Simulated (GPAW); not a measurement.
# Local fields in the dielectric function of InS (Pnnm), part 2 of 2

Aim: the dielectric function of InS (Pnnm), with and without local fields.

GPAW 26.7.0; LDA and many-body steps on it, plane waves.

So far. Step 3 (RPA response): The static value is 11.40. Step 4 (ALDA response): The static value is 11.85.

The database entry behind the starting cell differs from later determinations by our own check (old, unrefined inner coordinates), so it need not match the best structure at ambient conditions.

## (5) RPA response, local-field cutoff (6×2×6 mesh, 247 bands, screening to 5 eV, broadening 0.2 eV)

This step: linear response, RPA, on LDA, plane waves, PAW.

Contents of run.py:

```python
import json
import numpy as np
from gpaw.mpi import world
from gpaw.response.df import DielectricFunction

df = DielectricFunction('full.gpw',
    ecut=5,
    nbands=247,
    eta=0.2,
    frequencies={'type': 'nonlinear', 'domega0': 0.05, 'omega2': 10.0},
    intraband=False,
    txt='df.txt')
res = {'optical': {}, 'eels': []}
for d in 'xyz':
    y0, y = df.get_dielectric_function(direction=d, xc='RPA', filename=None)
    res['optical'][d] = [y0.real, y0.imag, y.real, y.imag]
res['w'] = df.get_frequencies()
for q_c in [[0.8333333333, 0, 0]]:
    res['eels'].append(df.get_eels_spectrum(q_c=q_c, xc='RPA', filename=None))

if world.rank == 0:
    with open('result.json', 'w') as f:
        json.dump(res, f, default=lambda x: x.tolist())
```

On the command line:

```bash
mpirun -n 4 gpaw python run.py
```

Numbers of over 12 decimals in the logs are rounded to 6 here.

The program printed:

```text
Using integrator: PointIntegrator
NonLinearFrequencyDescriptor(from 0.000 to 70.750 eV, 361 points)
Nonperiodic BCs:  [False False False]
Using integrator: PointIntegrator
NonLinearFrequencyDescriptor(from 0.000 to 70.750 eV, 361 points)
Nonperiodic BCs:  [False False False]

Calculating chi0 body with:
    Ground state adapter containing:
    Number of spins: 1
    Number of kpoints: 72
    Number of irreducible kpoints: 32
    Number of completely occupied states: 38
    Number of partially occupied states: 38
    Occupied states memory: 15.029296875 M / cpu

    Linear response parametrization:
    q_c: [0.0, 0.0, 0.0]
    Number of frequency points: 361
    Planewave cutoff: 5.0
    Number of bands: 247
    Number of planewaves: 3
    Broadening (eta): 0.2
    comm.size: 4
    kncomm.size: 4
    blockcomm.size: 1

    Memory estimate of potentially large arrays:
        chi0_wGG: 0.049576 M / cpu
Integrating chi0 body.

Symmetries of q_c:
    Direct symmetries (Uq -> q): 4
    Indirect symmetries (TUq -> q): 0
In total 4 allowed symmetries.

  [... matrices ...]
32 groups of equivalent kpoints. 55.555556% reduction.

Integral kind: spectral function

Calculating chi0 optical extensions with:
    Ground state adapter containing:
    Number of spins: 1
    Number of kpoints: 72
    Number of irreducible kpoints: 32
    Number of completely occupied states: 38
    Number of partially occupied states: 38
    Occupied states memory: 15.029296875 M / cpu

    Linear response parametrization:
    Number of frequency points: 361
    Planewave cutoff: 5.0
    Number of bands: 247
    Number of planewaves: 3
    Broadening (eta): 0.2
Integrating chi0 head and wings.

Symmetries of q_c:
    Direct symmetries (Uq -> q): 4
    Indirect symmetries (TUq -> q): 0
In total 4 allowed symmetries.

  [... matrices ...]
32 groups of equivalent kpoints. 55.555556% reduction.

Integral kind: spectral function wings

Calculating chi0 body with:
    Ground state adapter containing:
    Number of spins: 1
    Number of kpoints: 72
    Number of irreducible kpoints: 32
    Number of completely occupied states: 38
    Number of partially occupied states: 38
    Occupied states memory: 15.029296875 M / cpu

    Linear response parametrization:
    q_c: [0.8333333333, 0.0, 0.0]
    Number of frequency points: 361
    Planewave cutoff: 5.0
    Number of bands: 247
    Number of planewaves: 3
    Broadening (eta): 0.2
    comm.size: 4
    kncomm.size: 4
    blockcomm.size: 1

    Memory estimate of potentially large arrays:
        chi0_wGG: 0.049576 M / cpu
Integrating chi0 body.

Symmetries of q_c:
    Direct symmetries (Uq -> q): 2
    Indirect symmetries (TUq -> q): 0
In total 2 allowed symmetries.

  [... matrices ...]
48 groups of equivalent kpoints. 33.333333% reduction.

Integral kind: spectral function
```

Run time: 1.8 min. Hardware: 4 MPI ranks of Intel Xeon Platinum 8259CL at 2.50GHz (Skylake/Cascade Lake), shared host; peak memory 1.7 GiB; 7 min of CPU time.

Numbers from this step:

```yaml
eps_at_zero_frequency: 12.51
the_same_without_local_fields: 12.64
```

The static value is 12.51.

The ε₂ has structure finer than the step of the table below, so its rows give means over 2.5 eV, whole bins alone (the curve runs from 0 to 39.8 eV). Peaks (eV: height): xx, no local fields 4.20: 13.5; xx, local fields 4.20: 14.2; yy, no local fields 2.20: 29.0; yy, local fields 2.20: 29.0; zz, no local fields 3.60: 15.5.

RPA, broadening 0.2 eV. ε₂ against photon energy; means over each step:

```
photon energy (eV)  xx, no local fields  xx, local fields  yy, no local fields  yy, local fields  zz, no local fields  zz, local fields
               2.5                 7.17              6.49                 16.7              16.7                 6.83              6.83
               5.0                 9.75             10.00                 7.14              7.14                 10.5              10.5
               7.5                 4.36              4.57                 4.09              4.09                 4.74              4.74
              10.0                 2.30              2.21                 2.03              2.03                 2.06              2.06
              12.5                 1.00             0.979                0.927             0.927                0.849             0.849
              15.0                0.549             0.556                0.508             0.508                0.530             0.530
              17.5                0.483             0.483                0.491             0.491                0.444             0.444
              20.0                0.351             0.350                0.316             0.316                0.337             0.337
              22.5                0.212             0.213                0.208             0.208                0.207             0.207
              25.0                0.185             0.185                0.182             0.182                0.179             0.179
              27.5                0.166             0.166                0.152             0.152                0.158             0.158
              30.0                0.138             0.138                0.137             0.137                0.135             0.135
              32.5                0.118             0.118                0.119             0.119                0.112             0.112
              35.0                0.122             0.122                0.110             0.110                0.119             0.119
              37.5                0.111             0.111                0.110             0.110                0.119             0.119
```

## (6) RPA response, fewer bands (6×2×6 mesh, 40 bands, screening to 50 eV, broadening 0.2 eV)

run.py, as its differences from that of step 5:

```diff
@@ -6,4 +6,4 @@
 df = DielectricFunction('full.gpw',
-    ecut=5,
-    nbands=247,
+    ecut=50,
+    nbands=40,
     eta=0.2,
@@ -17,3 +17,3 @@
 res['w'] = df.get_frequencies()
-for q_c in [[0.8333333333, 0, 0]]:
+for q_c in []:
     res['eels'].append(df.get_eels_spectrum(q_c=q_c, xc='RPA', filename=None))
```

On the command line:

```bash
mpirun -n 4 gpaw python run.py
```

The program printed:

```text
Using integrator: PointIntegrator
NonLinearFrequencyDescriptor(from 0.000 to 17.071 eV, 201 points)
Nonperiodic BCs:  [False False False]
Using integrator: PointIntegrator
NonLinearFrequencyDescriptor(from 0.000 to 17.071 eV, 201 points)
Nonperiodic BCs:  [False False False]

Calculating chi0 body with:
    Ground state adapter containing:
    Number of spins: 1
    Number of kpoints: 72
    Number of irreducible kpoints: 32
    Number of completely occupied states: 38
    Number of partially occupied states: 38
    Occupied states memory: 15.029296875 M / cpu

[...]
Number of spins: 1
    Number of kpoints: 72
    Number of irreducible kpoints: 32
    Number of completely occupied states: 38
    Number of partially occupied states: 38
    Occupied states memory: 15.029296875 M / cpu

    Linear response parametrization:
    Number of frequency points: 201
    Planewave cutoff: 50.0
    Number of bands: 40
    Number of planewaves: 149
    Broadening (eta): 0.2
Integrating chi0 head and wings.

Symmetries of q_c:
    Direct symmetries (Uq -> q): 4
    Indirect symmetries (TUq -> q): 0
In total 4 allowed symmetries.

  [... matrices ...]
32 groups of equivalent kpoints. 55.555556% reduction.

Integral kind: spectral function wings
```

The job ended after 13 s (4 MPI ranks; peak memory 1.8 GiB; 52 s of CPU time).

Numbers from this step:

```yaml
eps_at_zero_frequency: 7.416
the_same_without_local_fields: 8.090
```

## (7) RPA response, scissors (6×2×6 mesh, 247 bands, screening to 50 eV, broadening 0.2 eV)

run.py, as its differences from that of step 6:

```diff
@@ -7,3 +7,3 @@
     ecut=50,
-    nbands=40,
+    nbands=247,
     eta=0.2,
@@ -11,2 +11,3 @@
     intraband=False,
+    eshift=1.5,
     txt='df.txt')
```

On the command line:

```bash
mpirun -n 4 gpaw python run.py
```

The program printed:

```text
Using integrator: PointIntegrator
NonLinearFrequencyDescriptor(from 0.000 to 70.750 eV, 361 points)
Nonperiodic BCs:  [False False False]
Using integrator: PointIntegrator
NonLinearFrequencyDescriptor(from 0.000 to 70.750 eV, 361 points)
Nonperiodic BCs:  [False False False]

Calculating chi0 body with:
    Ground state adapter containing:
    Number of spins: 1
    Number of kpoints: 72
    Number of irreducible kpoints: 32
    Number of completely occupied states: 38
    Number of partially occupied states: 38
    Occupied states memory: 15.029296875 M / cpu

[...]
Number of spins: 1
    Number of kpoints: 72
    Number of irreducible kpoints: 32
    Number of completely occupied states: 38
    Number of partially occupied states: 38
    Occupied states memory: 15.029296875 M / cpu

    Linear response parametrization:
    Number of frequency points: 361
    Planewave cutoff: 50.0
    Number of bands: 247
    Number of planewaves: 149
    Broadening (eta): 0.2
Integrating chi0 head and wings.

Symmetries of q_c:
    Direct symmetries (Uq -> q): 4
    Indirect symmetries (TUq -> q): 0
In total 4 allowed symmetries.

  [... matrices ...]
32 groups of equivalent kpoints. 55.555556% reduction.

Integral kind: spectral function wings
```

It took 72 s on 4 MPI ranks; peak memory 2.7 GiB; 4.8 min of CPU time.

This step gave:

| Item | Value |
| --- | --- |
| ε at zero frequency | 8.322 |
| the same without local fields | 9.095 |

The static value is 8.32.

The ε₂ has structure finer than the step of the table below, so its rows give means over 2 eV, whole bins alone (the curve runs from 0 to 39.8 eV). Peaks (eV: height): xx, no local fields 5.6: 14.0; xx, local fields 5.6: 12.5; yy, no local fields 3.6: 27.8; yy, local fields 3.8: 24.6; zz, no local fields 5.2: 15.3.

RPA, broadening 0.2 eV. ε₂ against photon energy; means over each step:

```
photon energy (eV)  xx, no local fields  xx, local fields  yy, no local fields  yy, local fields  zz, no local fields  zz, local fields
                 2                0.654             0.549                 1.38              1.21                0.306             0.280
                 4                 7.12              5.76                 19.2              18.3                 6.64              6.07
                 6                 11.1              9.89                 7.70              7.15                 11.9              10.4
                 8                 6.16              5.23                 5.70              4.52                 7.02              6.11
                10                 2.98              2.80                 2.79              2.36                 3.09              2.79
                12                 2.08              1.87                 1.87              1.86                 1.72              1.68
                14                0.996             0.954                0.913              1.06                0.848             0.867
                16                0.599             0.677                0.541             0.624                0.565             0.599
                18                0.498             0.591                0.484             0.565                0.432             0.537
                20                0.446             0.544                0.450             0.534                0.440             0.521
                22                0.319             0.451                0.289             0.402                0.310             0.411
                24                0.208             0.330                0.208             0.302                0.203             0.292
                26                0.193             0.296                0.186             0.248                0.191             0.261
                28                0.173             0.252                0.163             0.225                0.158             0.220
                30                0.158             0.205                0.148             0.184                0.154             0.207
                32                0.133             0.158                0.133             0.149                0.132             0.164
                34                0.118             0.125                0.120             0.121                0.111             0.117
                36                0.122             0.109                0.111             0.102                0.116             0.101
                38                0.118             0.103                0.110            0.0952                0.123             0.100
```

## (8) RPA response, no empty band (6×2×6 mesh, 38 bands, screening to 30 eV, broadening 0.2 eV)

run.py, as its differences from that of step 7:

```diff
@@ -6,4 +6,4 @@
 df = DielectricFunction('full.gpw',
-    ecut=50,
-    nbands=247,
+    ecut=30,
+    nbands=38,
     eta=0.2,
@@ -11,3 +11,2 @@
     intraband=False,
-    eshift=1.5,
     txt='df.txt')
```

On the command line:

```bash
mpirun -n 4 gpaw python run.py
```

The program printed:

```text
Using integrator: PointIntegrator
NonLinearFrequencyDescriptor(from 0.000 to 14.477 eV, 182 points)
Nonperiodic BCs:  [False False False]
Using integrator: PointIntegrator
NonLinearFrequencyDescriptor(from 0.000 to 14.477 eV, 182 points)
Nonperiodic BCs:  [False False False]

Calculating chi0 body with:
    Ground state adapter containing:
    Number of spins: 1
    Number of kpoints: 72
    Number of irreducible kpoints: 32
    Number of completely occupied states: 38
    Number of partially occupied states: 38
    Occupied states memory: 15.029296875 M / cpu

[...]
Number of spins: 1
    Number of kpoints: 72
    Number of irreducible kpoints: 32
    Number of completely occupied states: 38
    Number of partially occupied states: 38
    Occupied states memory: 15.029296875 M / cpu

    Linear response parametrization:
    Number of frequency points: 182
    Planewave cutoff: 30.0
    Number of bands: 38
    Number of planewaves: 69
    Broadening (eta): 0.2
Integrating chi0 head and wings.

Symmetries of q_c:
    Direct symmetries (Uq -> q): 4
    Indirect symmetries (TUq -> q): 0
In total 4 allowed symmetries.

  [... matrices ...]
32 groups of equivalent kpoints. 55.555556% reduction.

Integral kind: spectral function wings
```

The job ended after 8.9 s (4 MPI ranks; peak memory 1.3 GiB).

Numbers from this step:

* ε at zero frequency: 1
* the same without local fields: 1

The run ended normally, though the input holds a fault or crude settings.

The fault put into this input: no empty band.

## (9) The runs together

Times are wall times on 4 MPI ranks of Intel Xeon Platinum 8259CL at 2.50GHz (Skylake/Cascade Lake), shared host, good to a factor of about two.

```
                                                                                           run   ε(0)  without local fields     time
                                                                                  RPA response  11.40                 12.64  3.6 min
                                                                                 ALDA response  11.85                 12.64  2.4 min
RPA response, local-field cutoff (6×2×6 mesh, 247 bands, screening to 5 eV, broadening 0.2 eV)  12.51                 12.64  1.8 min
       RPA response, fewer bands (6×2×6 mesh, 40 bands, screening to 50 eV, broadening 0.2 eV)   7.42                  8.09     13 s
         RPA response, scissors (6×2×6 mesh, 247 bands, screening to 50 eV, broadening 0.2 eV)   8.32                  9.10     72 s
```

## (10) Summary of results

- RPA response: ε(0) 11.40
- ALDA response: ε(0) 11.85
- RPA response, local-field cutoff (6×2×6 mesh, 247 bands, screening to 5 eV, broadening 0.2 eV): ε(0) 12.51
- RPA response, fewer bands (6×2×6 mesh, 40 bands, screening to 50 eV, broadening 0.2 eV): ε(0) 7.42
- RPA response, scissors (6×2×6 mesh, 247 bands, screening to 50 eV, broadening 0.2 eV): ε(0) 8.32

In words: In the optical limit the electronic ε(0) is 11.40, against 12.64 without local fields. ALDA response: ε(0) = 11.85. RPA response, local-field cutoff (6×2×6 mesh, 247 bands, screening to 5 eV, broadening 0.2 eV): ε(0) = 12.51. RPA response, fewer bands (6×2×6 mesh, 40 bands, screening to 50 eV, broadening 0.2 eV): ε(0) = 7.42. RPA response, scissors (6×2×6 mesh, 247 bands, screening to 50 eV, broadening 0.2 eV): ε(0) = 8.32. ε(0) converges slowly with a Γ-centred mesh, and this one is not shown settled. Unless a shift is named, the levels are those of the density functional, and only a kernel with a long-range part can bind an exciton.

[Paths, hosts, dates, memory and timing lines, banners, echoed tables and standing remarks are left out of the program output.]

[Logs are printed without paths, hosts, clocks, repeated set-up lines and the standing remarks that a program may print on its own settings, such as how far it seeks lower states.]

[Runs of the session that timed out or met a known fault of the program may be left out.]

[Hosts, paths, dates, database ids (printed as entryN), source tags and the programs' standing remarks are cut or masked in the printed files.]
